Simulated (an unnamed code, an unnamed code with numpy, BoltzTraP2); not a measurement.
# Strain and the band edges of HfSeS, part 2 of 2

Wanted: volume and shear deformation potentials of HfSeS, with elastic constants from the same runs. The cell was relaxed beforehand at this level; its volume lies 10.4 % under that of the starting entry.

unnamed code; DFT PBEsol+D4, scalar-relativistic, plane waves, PAW.

So far. Step 5 (Strained cell: uniform, -0.5 %): The pressure is 0.72 GPa.

### 8. Strained cell: along z, +0.5 %

A stretch along z gives the potentials and stresses for that axis.

The cell differs from the one that the last finished run ended in (a 3.606 → 3.625 Å, c 5.874 → 5.903 Å; other edges change by under 0.2 %).

File input.yaml:

```yaml
crystal:
  lattice:
    - [3.6245334491, -2.826e-07, 0.0]
    - [-1.8122664798, 3.1389381851, 0.0]
    - [0.0, 0.0, 5.9029059606]
  atoms:
    - { symbol: Hf, position: [0.0, 0.0, 0.9872428838] }
    - { symbol: Se, position: [0.3333333333, 0.6666666667, 0.2646622925] }
    - { symbol: S, position: [0.6666666667, 0.3333333333, 0.7480948238] }
kpoints:
  mp_grid: { grid: [9, 9, 6] }
hamiltonian:
  xc: pbesol
  dispersion: d4
scf:
  occupations: { method: gaussian, width: 0.01 }
  n_extra_bands: 7
output:
  forces: true
  stress: true
  eigenvalues: true
  eigenstates:
    kpoints: [[0.5, 0.5, 0.5], [0.0, 0.5, 0.5], [0.5, 0.0, 0.5], [0.0, 0.0, 0.0]]
  write_potential: true
  volumetric_format: npy
relax:
  adjacent_minimum: "off"
  f_tol: 0.002
  max_steps: 30
```

Started as:

```bash
$ dft run input.yaml --threads 2 --pin off --max-ram 5120MiB --backend cpu --events-out ev --progress --plain --runs-dir out
```

Numbers of over 12 decimals in the logs are rounded to 6 here.

The program printed:

```text
[...]
Crystal: 3 atoms, lattice volume = 67.158 Å³
Basis set: ecut = 420 eV, 1303 PW (Γ), exchange–correlation on 50×50×80 points (8 copies of the dense FFT grid, shifted against one another)
Bands: 31, of which v1, the nominal top of the filled ones, is band 24 counted from 1 (23 counted from 0)
Symmetry: 6 space group operations
[...]
k-point 61: bands = [... 20 lower, 6.7537, 8.0798, 8.7130, 8.7396, 13.2488, 13.4967, 13.5912, 16.6545, ... 3 higher]
--- Relaxed structure (5 steps of the walk, 4 accepted, 0 SCFs on fresh bases) ---
  F+E_penalty+E_count = -21912.00204111 eV   max|allowed force component| = 2.753e-5 eV/Å
  atoms:
    - { symbol: Hf, position: [0, 0, 0.987307] }
    - { symbol: Se, position: [0.333333, 0.666667, 0.263464] }
    - { symbol: S, position: [0.666667, 0.333333, 0.749229] }
[key lines of the parts left out:]
SCF converged after 3 iterations
Free energy (F): -21912.002041 eV
Fermi energy:    11.124342 eV
P = ⅓ Tr σ = -0.0611 GPa (-0.611 kbar)
```

It took 20 s on 2 threads of Intel Xeon Platinum 8488C (Sapphire Rapids), shared host; peak memory 0.48 GiB.

From the run's Fermi level; bands 1 to 24 are filled. Levels at the listed points:

```
 k1   k2   k3  band 22 (eV)  band 23 (eV)  band 24 (eV)  band 25 (eV)  band 26 (eV)  band 27 (eV)
0.5  0.5  0.5        -3.077        -1.391        -1.292        0.1576         3.359         3.496
  0  0.5  0.5        -3.077        -1.391        -1.292        0.1576         3.359         3.496
0.5    0  0.5        -3.077        -1.391        -1.292        0.1576         3.359         3.496
  0    0    0        -0.346       -0.1931       -0.1931         1.276         1.276         1.653
```

### 9. Strained cell: along z, -0.5 %

The same strain reversed: the difference of the two runs gives the linear term.

The cell differs from the one that the last finished run ended in (c 5.903 → 5.844 Å).

input.yaml, as its differences from that of step 8:

```diff
@@ -4,3 +4,3 @@
     - [-1.8122664798, 3.1389381851, 0.0]
-    - [0.0, 0.0, 5.9029059606]
+    - [0.0, 0.0, 5.844170578]
   atoms:
```

The program printed:

```text
[...]
Crystal: 3 atoms, lattice volume = 66.490 Å³
Basis set: ecut = 420 eV, 1303 PW (Γ), exchange–correlation on 50×50×80 points (8 copies of the dense FFT grid, shifted against one another)
Bands: 31, of which v1, the nominal top of the filled ones, is band 24 counted from 1 (23 counted from 0)
Symmetry: 6 space group operations
[...]
k-point 61: bands = [... 20 lower, 6.9207, 8.2058, 8.9082, 8.9217, 13.4181, 13.6619, 13.7553, 16.8542, ... 3 higher]
--- Relaxed structure (4 steps of the walk, 3 accepted, 0 SCFs on fresh bases) ---
  F+E_penalty+E_count = -21912.00204359 eV   max|allowed force component| = 4.816e-4 eV/Å
  atoms:
    - { symbol: Hf, position: [0, 0, 0.987215] }
    - { symbol: Se, position: [0.333333, 0.666667, 0.265761] }
    - { symbol: S, position: [0.666667, 0.333333, 0.747024] }
[key lines of the parts left out:]
SCF converged after 5 iterations
Free energy (F): -21912.002044 eV
Fermi energy:    11.295338 eV
P = ⅓ Tr σ = 0.1374 GPa (1.374 kbar)
```

Run time: 17 s. Hardware: 2 threads; peak memory 0.48 GiB; 33 s of CPU time.

From the run's Fermi level; bands 1 to 24 are filled. Levels at the listed points:

```
 k1   k2   k3  band 22 (eV)  band 23 (eV)  band 24 (eV)  band 25 (eV)  band 26 (eV)  band 27 (eV)
0.5  0.5  0.5         -3.07         -1.35        -1.286        0.1582         3.355         3.491
  0  0.5  0.5         -3.07         -1.35        -1.286        0.1582         3.355         3.491
0.5    0  0.5         -3.07         -1.35        -1.286        0.1582         3.355         3.491
  0    0    0       -0.2755       -0.1943       -0.1943         1.275         1.275         1.662
```

### 10. Deformation potentials

Levels of different cells share no zero. Differences between bands need none; single edges are taken against the potential at the nuclei and a deep semicore band.

This step: DFT PBEsol+D4, scalar-relativistic, plane waves, PAW (unnamed code with numpy post-processing).

Numbers from this step:

```
modulus for uniform scaling (Voigt)     : 43.9 GPa
conduction volume potential             : 5.257 eV, from the deepest semicore band
valence volume potential                : -0.047 eV, from the deepest semicore band
longitudinal constants                  : 134.8, 134.8, 44.4 GPa, along x, y and z of the run's Cartesian frame, ions relaxed
effective acoustic potentials           : 5.57, 2.44 eV, electrons and holes, as the scattering model takes them: the volume part, with a shear part where a uniaxial potential or b and d were obtained; below cubic symmetry the r.m.s. over the strain directions that were run, each counted once
bulk modulus                            : 32 GPa
volume deformation potential of the gap : 5.304 eV, dE_gap/dlnV
pressure coefficient of the gap         : -80.7 meV/GPa
```

Central differences at +-0.005; hydro per unit volume strain; mean over a degenerate set; potential at the nuclei: smooth potential under a Gaussian of 0.2 Å, mean over atoms; neither reference gives absolute potentials. Deformation, by row:

```
strain        band  point  kx (Å⁻¹)  ky (Å⁻¹)  kz (Å⁻¹)  dE/d(strain), from the electrostatic potential at the nuclei (eV)  the same from the deepest semicore band (eV)  lowest branch less the mean (eV)  highest branch less the mean (eV)
 hydro  conduction      L    -0.867       0.5    -0.535                                                              3.355                                         5.257                                 -                                  -
 hydro     valence      Γ         0         0         0                                                             -1.949                                        -0.047                                 0                                  0
    xx  conduction      L    -0.867       0.5    -0.535                                                              4.267                                         6.762                                 -                                  -
    xx  conduction      L         0    -1.001    -0.535                                                              7.227                                         9.722                                 -                                  -
    xx     valence      Γ         0         0         0                                                             -2.795                                          -0.3                            -3.408                              3.408
    zz  conduction      L    -0.867       0.5    -0.535                                                             -0.444                                         0.273                                 -                                  -
    zz     valence      Γ         0         0         0                                                             -0.257                                          0.46                                 0                                  0
```

One per cent more volume, by uniform scaling, moves the gap of 0.35 eV by +53 meV.

### 11. Summary of results

| Quantity | Value |
| --- | --- |
| modulus for uniform scaling (Voigt) | 43.9 GPa |
| conduction volume potential | 5.257 eV, from the deepest semicore band |
| valence volume potential | -0.047 eV, from the deepest semicore band |
| longitudinal constants | 134.8, 134.8, 44.4 GPa, along x, y and z of the run's Cartesian frame, ions relaxed |
| effective acoustic potentials | 5.57, 2.44 eV, electrons and holes, as the scattering model takes them: the volume part, with a shear part where a uniaxial potential or b and d were obtained; below cubic symmetry the r.m.s. over the strain directions that were run, each counted once |
| bulk modulus | 32 GPa |
| volume deformation potential of the gap | 5.304 eV, dE_gap/dlnV |
| pressure coefficient of the gap | -80.7 meV/GPa |

In words: The gap changes by 5.30 eV per unit of uniform volume strain, and by -81 meV per GPa of hydrostatic pressure. Uniform shrinking of the cell narrows the gap. Pressure strains the axes unevenly, the soft one most, so the pressure coefficient follows from the strain along each axis and is not the volume potential over the bulk modulus. Differences between bands need no reference. Shifts of a single edge depend on the reference, and neither one used here is absolute. Spin–orbit coupling is left out, which can shift and split bands of the heavier elements. Below cubic symmetry pressure strains the axes unequally, so the pressure coefficient is built from the potentials along the axes and differs from −a/B.

[Launcher and loader lines and one remark on files are left out of these logs.]

[Logs are printed without paths, hosts, clocks, repeated set-up lines and the standing remarks that a program may print on its own settings, such as how far it seeks lower states.]

[Hosts, paths, dates, database ids (printed as entryN), source tags and the programs' standing remarks are cut or masked in the printed files.]
